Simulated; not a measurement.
## The vacancy V_Cl in ThCl4 (I4_1/amd) at charge +1

Aim: the structure, spin and electronic states of V_Cl in ThCl4 (I4_1/amd) with charge +1. The model is a cell of 40 host atoms with 1 Cl taken out.

Main program and level: unnamed code; plane-wave PAW DFT, PBEsol; relaxation and single points of a defect supercell at fixed charge in a uniform background.

Report form: the programs' logs are mostly left out.

## 1. Set-up

The cell holds 39 atoms: 8 Th and 31 Cl. Cell: a = 11.295 Å, b = 11.295 Å, c = 11.947 Å, α = 58.1°, β = 58.1°, γ = 63.9°. It derives from ThCl4 (space group I4_1/amd). Nearest the centre at fractional (0.621, 0.306, 0.694): Th7 at 2.71 Å, Th4 at 2.89 Å, Cl35 at 3.13 Å, Cl23 at 3.16 Å, Cl18 at 3.46 Å, Cl29 at 3.46 Å, Cl38 at 3.61 Å, Cl15 at 3.61 Å. The cell carries charge +1.

Known beforehand: the electronic dielectric constant, (4.06, 4.06, 3.65), and the static one, (11.69, 11.69, 6.61), from a response run on this crystal (DFPT, PBEsol) at that run's own cell.

The cell's shortest repeat is 11.3 Å.

## 2. Relaxing the atoms, PBEsol

Each atom starts 0.08 Å or so off its site in a random direction: a symmetric start keeps its symmetry, and would miss off-centre moves and Jahn–Teller distortions. Forces are taken at the zone centre alone. The cell holds 1 electron fewer than the neutral one, with a uniform background that keeps it neutral on the whole.

The input, qp1.relax/input.yaml:

```yaml
crystal:
  lattice:
    - [0.0, 8.44763865, 7.49706721]
    - [8.44763865, 0.0, 7.49706721]
    - [8.44763865, 8.44763865, 0.0]
  atoms:
    - { symbol: Th, position: [0.125, 0.625, 0.875] }
    - { symbol: Th, position: [0.375, 0.875, 0.125] }
    - { symbol: Th, position: [0.625, 0.125, 0.375] }
    - { symbol: Th, position: [0.875, 0.375, 0.625] }
    - { symbol: Th, position: [0.0, 0.0, 0.0] }
    - { symbol: Th, position: [0.25, 0.25, 0.25] }
    - { symbol: Th, position: [0.5, 0.5, 0.5] }
    - { symbol: Th, position: [0.75, 0.75, 0.75] }
    - { symbol: Cl, position: [0.12067919, 0.80618994, 0.19381006] }
    - { symbol: Cl, position: [0.37067919, 0.05618994, 0.44381006] }
    - { symbol: Cl, position: [0.87067919, 0.55618994, 0.94381006] }
    - { symbol: Cl, position: [0.24567919, 0.43118994, 0.75432081] }
    - { symbol: Cl, position: [0.49567919, 0.68118994, 0.00432081] }
    - { symbol: Cl, position: [0.74567919, 0.93118994, 0.25432081] }
    - { symbol: Cl, position: [0.99567919, 0.18118994, 0.50432081] }
    - { symbol: Cl, position: [0.12932081, 0.44381006, 0.37067919] }
    - { symbol: Cl, position: [0.37932081, 0.69381006, 0.62067919] }
    - { symbol: Cl, position: [0.62932081, 0.94381006, 0.87067919] }
    - { symbol: Cl, position: [0.87932081, 0.19381006, 0.12067919] }
    - { symbol: Cl, position: [0.00432081, 0.81881006, 0.68118994] }
    - { symbol: Cl, position: [0.25432081, 0.06881006, 0.93118994] }
    - { symbol: Cl, position: [0.50432081, 0.31881006, 0.18118994] }
    - { symbol: Cl, position: [0.75432081, 0.56881006, 0.43118994] }
    - { symbol: Cl, position: [0.06881006, 0.25432081, 0.74567919] }
    - { symbol: Cl, position: [0.31881006, 0.50432081, 0.99567919] }
    - { symbol: Cl, position: [0.56881006, 0.75432081, 0.24567919] }
    - { symbol: Cl, position: [0.81881006, 0.00432081, 0.49567919] }
    - { symbol: Cl, position: [0.19381006, 0.87932081, 0.80618994] }
    - { symbol: Cl, position: [0.44381006, 0.12932081, 0.05618994] }
    - { symbol: Cl, position: [0.69381006, 0.37932081, 0.30618994] }
    - { symbol: Cl, position: [0.94381006, 0.62932081, 0.55618994] }
    - { symbol: Cl, position: [0.05618994, 0.37067919, 0.12932081] }
    - { symbol: Cl, position: [0.30618994, 0.62067919, 0.37932081] }
    - { symbol: Cl, position: [0.55618994, 0.87067919, 0.62932081] }
    - { symbol: Cl, position: [0.80618994, 0.12067919, 0.87932081] }
    - { symbol: Cl, position: [0.18118994, 0.99567919, 0.31881006] }
    - { symbol: Cl, position: [0.43118994, 0.24567919, 0.56881006] }
    - { symbol: Cl, position: [0.68118994, 0.49567919, 0.81881006] }
    - { symbol: Cl, position: [0.93118994, 0.74567919, 0.06881006] }
  host:
    repeats: [1, 1, 1]
    atoms:
      - { symbol: Th, position: [0.125, 0.625, 0.875] }
      - { symbol: Th, position: [0.375, 0.875, 0.125] }
      # ... 38 more atoms of the perfect host
total_charge: 1
basis:
  ecutwfc: 420
  xc_grid: 2
hamiltonian:
  xc: pbesol
kpoints:
  mp_grid: { grid: [1, 1, 1] }
scf:
  occupations: { method: fixed }
  max_iter: 60
output:
  forces: true
  charged_corrections:
    epsilon: [4.06, 4.06, 3.65]
    static_epsilon: [11.69, 11.69, 6.61]
    defect_position: [0.620679, 0.30619, 0.69381]
relax:
  f_tol: 0.03
  max_steps: 80
  random_displacement: { amplitude: 0.08, seed: 7002 }
checkpoint:
  write: "../qp1.relax.run"
  compress: false
  write_wavefunctions: true
  write_every: 100000
```

Run with:

```
$ dft run input.yaml --threads 4 --pin off --max-ram 7536MiB --backend cpu --events-out ev --progress --plain --runs-dir out
```

Elapsed: 39 s, on 4 threads of Arm Neoverse V1, shared host; peak memory 1.1 GiB.

Step by step:

| step | energy less that of the first step (eV) | largest force component (eV/Å) |
| --- | --- | --- |
| 1 | 0.0000 | 1.8972 |
| 2 | -1.2241 | 0.7047 |
| 3 | -1.5399 | 0.3733 |
| 4 | -1.6487 | 0.1696 |
| 5 | -1.6954 | 0.0733 |
| 6 | -1.7111 | 0.0405 |
| 7 | -1.7183 | 0.0107 |
| 8 | -1.7187 | 0.0373 |
| 9 | -1.7202 | 0.0133 |

The atoms that moved most (Å, from the sites as typed, ahead of the random displacement, the mean shift of all atoms taken out):

| atom | dx | dy | dz | length |
| --- | --- | --- | --- | --- |
| Cl23 | -0.023 | 0.293 | -0.903 | 0.950 |
| Th4 | 0.000 | 0.275 | 0.317 | 0.420 |
| Cl37 | 0.009 | 0.419 | -0.002 | 0.419 |
| Cl24 | -0.277 | 0.197 | 0.126 | 0.363 |
| Th7 | 0.011 | -0.254 | -0.216 | 0.334 |
| Cl30 | 0.039 | -0.283 | -0.074 | 0.295 |
| Cl33 | -0.182 | -0.166 | -0.064 | 0.254 |
| Cl16 | -0.028 | -0.201 | 0.135 | 0.244 |

The relaxed structure:

```xyz
39
Lattice="0.0000 8.4476 7.4971 8.4476 0.0000 7.4971 8.4476 8.4476 0.0000" Properties=species:S:1:pos:R:3 pbc="T T T"
Th   12.7077    8.4172    5.5952
Th    8.4383    4.1950    9.4322
Th    4.2015    8.4123    5.6369
Th    8.4409   12.9320    9.6945
Th   -0.0069   -0.0260   -0.0184
Th    4.1853    4.2041    3.7771
Th    8.4521    8.1791    7.2868
Th   12.7003   12.6404   11.3189
Cl    8.5269    2.5972    6.9721
Cl    4.3885    6.8774    3.2422
Cl   12.6756   15.2896   10.7111
Cl   10.0214    8.3800    4.9784
Cl    5.7773    4.1217    8.8854
Cl   10.0002    8.3651   12.5656
Cl    5.8477   12.7443    8.9234
Cl    6.8466    4.0087    4.4379
Cl   11.0758    8.2509    7.9638
Cl   15.3580   12.6405   11.8616
Cl    2.6401    8.3758    8.0603
Cl   12.8008    5.7716    6.2060
Cl    8.5758   10.0264    2.4231
Cl    4.1538    5.7400    6.1823
Cl    8.4180   10.2938    9.0221
Cl    8.1643    7.0632    2.5546
Cl   12.5115   11.0543    6.1823
Cl    8.4973    6.9211    9.8098
Cl    4.2170   11.0597    6.2381
Cl   14.2355    8.5838    8.0199
Cl    1.5335    4.2089    4.3465
Cl    5.8231    8.1508    7.9774
Cl   10.0333   12.8048   11.9784
Cl    4.3185    1.5579    3.1825
Cl    8.2598    5.6102    6.8905
Cl   12.4993   10.0055   10.7285
Cl    8.5050   14.1082    7.1531
Cl   11.0943    4.3016    8.8584
Cl    6.8827    8.8522    5.0785
Cl   11.0405   12.7060    8.9607
Cl    6.9209    8.3695   12.5485
```

The largest force component ends at 0.0133 eV/Å, within the tolerance of 0.03 eV/Å. The energy fell by 1.72 eV, counted from the randomly displaced start.

The atoms nearest to the centre after the run:

| atom | distance (Å) |
| --- | --- |
| Cl23 | 2.226 |
| Th7 | 2.945 |
| Cl35 | 3.011 |
| Th4 | 3.298 |
| Cl37 | 3.320 |
| Cl18 | 3.377 |
| Cl29 | 3.396 |
| Cl38 | 3.652 |
| Cl15 | 3.654 |

## 3. Levels and charges at this geometry

Defect states can disperse in a cell of this size, so the energy is taken again at a 2×2×2 shifted mesh, on the relaxed structure. This run also reports how far each state near the gap is spread.

The sampling is now a 2×2×2 shifted mesh.

The input, qp1.point/input.yaml:

```yaml
crystal:
  checkpoint: "../qp1.relax.run"
  host: checkpoint
total_charge: 1
basis:
  ecutwfc: 420
  xc_grid: 2
hamiltonian:
  xc: pbesol
kpoints:
  mp_grid: { grid: [2, 2, 2], shift: [0.5, 0.5, 0.5] }
scf:
  occupations: { method: fermi_dirac, width: 0.01 }
  max_iter: 60
output:
  forces: true
  eigenvalues: true
  charged_corrections:
    epsilon: [4.06, 4.06, 3.65]
    static_epsilon: [11.69, 11.69, 6.61]
    defect_position: [0.620679, 0.30619, 0.69381]
  eigenstates: { localisation: true }
  populations: true
  band_densities: [{ bands: [v1, v1] }, { bands: [c1, c1] }]
  write_density: true
  write_potential: true
  volumetric_format: npy
checkpoint:
  read: "../qp1.relax.run"
  write: "../qp1.point.run"
  compress: false
  write_wavefunctions: false
  write_every: 100000
```

Wall time 50 s (4 threads); peak memory 3.7 GiB.

Under PBEsol at a 2×2×2 shifted mesh the largest force component on this structure is 0.02 eV/Å.

States next to the filling edge at the first k-point, on the run's own zero (eigenstates.tsv). The participation number counts the atoms that a state is spread over, of 39; bands count from 0.

| spin | band | energy (eV) | occupation | participation | largest share on | share |
| --- | --- | --- | --- | --- | --- | --- |
| both | 150 | 3.554 | 2.00 | 24.1 | Cl21 | 0.10 |
| both | 151 | 3.562 | 2.00 | 24.6 | Cl25 | 0.08 |
| both | 152 | 3.615 | 2.00 | 27.9 | Cl15 | 0.07 |
| both | 153 | 3.637 | 2.00 | 20.6 | Cl28 | 0.09 |
| both | 154 | 3.653 | 2.00 | 17.3 | Cl22 | 0.11 |
| both | 155 | 3.861 | 2.00 | 25.9 | Cl21 | 0.07 |
| both | 156 | 7.646 | 0.00 | 4.4 | Th7 | 0.41 |
| both | 157 | 7.686 | 0.00 | 4.6 | Th7 | 0.42 |
| both | 158 | 7.705 | 0.00 | 4.0 | Th7 | 0.46 |
| both | 159 | 7.727 | 0.00 | 8.8 | Th7 | 0.24 |
| both | 160 | 7.737 | 0.00 | 8.0 | Th7 | 0.27 |

Under PBEsol at the first k-point of a 2×2×2 shifted mesh, the highest filled state is spread over 26 of 39 atoms, and the lowest empty one, 3.79 eV above it, is spread over 4 of 39 atoms.

Valence electrons by atom (Löwdin), nearest atoms first, with the excess over far atoms of the same element, which can also hold differences between inequivalent host sites (the log counts sites from 0):

| atom | distance from the centre (Å) | electrons | excess |
| --- | --- | --- | --- |
| Cl23 | 2.23 | 7.130 | -0.011 |
| Th7 | 2.94 | 11.167 | -0.028 |
| Cl35 | 3.01 | 7.155 | 0.015 |
| Th4 | 3.30 | 11.187 | -0.008 |
| Cl37 | 3.32 | 7.152 | 0.012 |
| Cl18 | 3.38 | 7.151 | 0.010 |
| Cl29 | 3.40 | 7.148 | 0.007 |
| Cl38 | 3.65 | 7.150 | 0.009 |

Smooth density of the highest filled band in the bc plane at fractional x = 0.621, through the centre, with atoms of Th and Cl within 0.45 Å of it.

Ten steps, logarithmic in the rise over the least value, from '0' (0.00 × 1e-2 Å⁻³) to '9' (4.05 × 1e-2 Å⁻³), each cell a mean:
```
00011100000112110000233210133211
31101100000134442100134420256534
64210000000135776300023321157755
76420000000024677521001110035764
45421000000012456532100011012443
12221000000000123322100111000111
00000000000000000111000222111000
00000000000000000000001333443200
00000000000000000000001344577630
00000000000000011100000133489963
10000111000000012210000011269975
20000111000000001211000000025765
12320111001100000000000000001333
13442110134432000000000000000011
02332221257875210000000000122210
11222332257997321000001100124432
21012332125786443100113442123443
21000111002344554200124675312343
10000010110002344310124677531112
00000011123210122110012456541000
00000000145431000000000123331000
00000000135543100000000001111000
00000000023443100000000000000000
00010000001222100000111100000000
```
Columns run along b (11.3 Å), rows up along c (11.9 Å). Atoms in or near the plane, at fractional coordinates: Th at (0.13, 0.37), Cl at (0.95, 0.87).

Smooth density of the lowest empty band in the bc plane at fractional x = 0.621, through the centre, with atoms of Th and Cl within 0.45 Å of it.

Ten steps, logarithmic in the rise over the least value, from '_' (0.00 × 1e-2 Å⁻³) to '@' (3.28 × 1e-2 Å⁻³), each cell a mean:
```
________________________________________________________________
________________________________________......__________________
____________________________..::..______............____________
____________________________..::::..______....__....____________
________________________________......__________........________
________________________....____________________..::--::..______
________________________........____________________..::..______
________________..........______________________________________
______________....--====++==::..________________________________
__________......::--++**######++::______________________________
______............--++##%%@@@@%%++....__________________________
__......::::::....::--**%%@@@@%%==--==--::______________________
::--::--====--::......--++****++++##%%**++--..______________....
==******####++--..________..--##@@@@@@%%##++::______________..::
==**%%%%@@%%**--..________..==##%%@@@@@@##**--..____________..::
::--**%%%%%%##++--..::::....::==**##%%%%##**--________________..
....--++**++****++------::______..--==++++==..::----..__________
____..::::..::--==----::::____________......::**##**==::..______
______________..::::::....__________________::**%%%%**==::..____
____________________..________________________--++**++==::..____
__________________________________________________..::::..______
________________________________________________________________
________________________________________________________________
________________________________________________________________
```
Columns run along b (11.3 Å), rows up along c (11.9 Å). Atoms in or near the plane, at fractional coordinates: Th at (0.13, 0.37), Cl at (0.95, 0.87).

Valence density in the bc plane at fractional x = 0.621, through the centre, with atoms of Th and Cl within 0.45 Å of it. It is the smooth field of the valence electrons, not physical close to the nuclei.

Values in e/Å³, 13 rows by 16 columns, each cell a mean:
```
0.1 0.0 0.0 0.0 0.0 0.0 0.1 0.1 0.1 0.1 0.3 0.2 0.1 0.3 0.9 0.6
0.9 0.1 0.0 0.0 0.0 0.0 0.1 0.7 0.8 0.2 0.2 0.3 0.2 0.3 1.3 1.1
0.9 0.2 0.0 0.0 0.0 0.0 0.0 0.3 0.9 0.5 0.1 0.2 0.3 0.2 0.4 1.0
0.1 0.1 0.0 0.0 0.0 0.0 0.0 0.0 0.1 0.1 0.1 0.1 0.3 0.3 0.1 0.1
0.0 0.0 0.0 0.0 0.0 0.0 0.1 0.1 0.1 0.0 0.0 0.1 0.7 1.3 0.6 0.1
0.1 0.1 0.1 0.0 0.0 0.0 0.2 0.5 0.6 0.2 0.0 0.0 0.3 1.2 1.3 0.3
0.4 0.5 0.2 0.1 0.1 0.1 0.1 0.3 0.6 0.3 0.1 0.0 0.0 0.2 0.4 0.3
0.8 1.3 1.1 0.5 0.2 0.4 0.4 0.2 0.2 0.1 0.1 0.0 0.0 0.0 0.1 0.1
0.3 1.1 1.1 1.2 0.3 0.9 1.6 0.8 0.2 0.1 0.3 0.3 0.1 0.0 0.2 0.2
0.2 0.2 0.5 0.6 0.2 0.3 1.0 1.0 0.3 0.1 0.5 1.3 0.9 0.1 0.1 0.2
0.1 0.0 0.1 0.2 0.3 0.1 0.1 0.1 0.1 0.0 0.1 0.7 1.0 0.3 0.0 0.0
0.0 0.0 0.0 0.1 0.3 0.3 0.1 0.0 0.0 0.0 0.0 0.1 0.1 0.1 0.0 0.0
0.0 0.0 0.0 0.0 0.0 0.1 0.1 0.0 0.0 0.1 0.1 0.0 0.0 0.1 0.1 0.0
```
Columns run along b (11.3 Å), rows up along c (11.9 Å). Atoms in or near the plane, at fractional coordinates: Th at (0.13, 0.37), Cl at (0.95, 0.87).

## 4. A variation

The first relaxation is repeated from another random start, with a change in its input.

The input, qp1.try0/input.yaml:

```yaml
crystal:
  lattice:
    - [0.0, 8.44763865, 7.49706721]
    - [8.44763865, 0.0, 7.49706721]
    - [8.44763865, 8.44763865, 0.0]
  atoms:
    - { symbol: Th, position: [0.125, 0.625, 0.875] }
    - { symbol: Th, position: [0.375, 0.875, 0.125] }
[... 1 atom line left out ...]
    - { symbol: Th, position: [0.875, 0.375, 0.625] }
[... 2 atom lines left out ...]
    - { symbol: Th, position: [0.5, 0.5, 0.5] }
[... 4 atom lines left out ...]
    - { symbol: Cl, position: [0.24567919, 0.43118994, 0.75432081] }
[... 2 atom lines left out ...]
    - { symbol: Cl, position: [0.99567919, 0.18118994, 0.50432081] }
[... 1 atom line left out ...]
    - { symbol: Cl, position: [0.37932081, 0.69381006, 0.62067919] }
    - { symbol: Cl, position: [0.62932081, 0.94381006, 0.87067919] }
[... 4 atom lines left out ...]
    - { symbol: Cl, position: [0.75432081, 0.56881006, 0.43118994] }
[... 5 atom lines left out ...]
    - { symbol: Cl, position: [0.44381006, 0.12932081, 0.05618994] }
    - { symbol: Cl, position: [0.69381006, 0.37932081, 0.30618994] }
[... 4 atom lines left out ...]
    - { symbol: Cl, position: [0.80618994, 0.12067919, 0.87932081] }
[... 1 atom line left out ...]
    - { symbol: Cl, position: [0.43118994, 0.24567919, 0.56881006] }
    - { symbol: Cl, position: [0.68118994, 0.49567919, 0.81881006] }
    - { symbol: Cl, position: [0.93118994, 0.74567919, 0.06881006] }
  host:
    repeats: [1, 1, 1]
    atoms:
      - { symbol: Th, position: [0.125, 0.625, 0.875] }
      - { symbol: Th, position: [0.375, 0.875, 0.125] }
      # ... 38 more atoms of the perfect host
total_charge: 1
basis:
  ecutwfc: 420
  xc_grid: 2
hamiltonian:
  xc: pbesol
kpoints:
  mp_grid: { grid: [1, 1, 1] }
scf:
  occupations: { method: fermi_dirac, width: 0.01 }
  max_iter: 60
output:
  forces: true
  charged_corrections:
    epsilon: [4.06, 4.06, 3.65]
    static_epsilon: [11.69, 11.69, 6.61]
    defect_position: [0.620679, 0.30619, 0.69381]
relax:
  f_tol: 0.03
  max_steps: 40
  random_displacement: { amplitude: 0.08, seed: 7100 }
magnetization:
  spin_polarized: true
  initial_magnetization: 2
```

Wall time 2.1 min (4 threads); peak memory 1.6 GiB; 8.2 min of CPU time.

The change under test: free moment. Keys that steer the run, such as step limits, occupations and the start, can differ too, as the input shows.

(Continued in part 2 of 2.)

[Logs are printed without paths, hosts, clocks, repeated set-up lines and the standing remarks that a program may print on its own settings, such as how far it seeks lower states.]

[Hosts, paths, dates, database ids (printed as entryN), source tags and the programs' standing remarks are cut or masked in the printed files.]

[A defect's name tells the site on which it was built; relaxed atoms can leave that site.]

[For some hosts the program warned that the k-mesh of the response run may be too coarse for force constants and the static dielectric constant; such warnings are not shown here.]
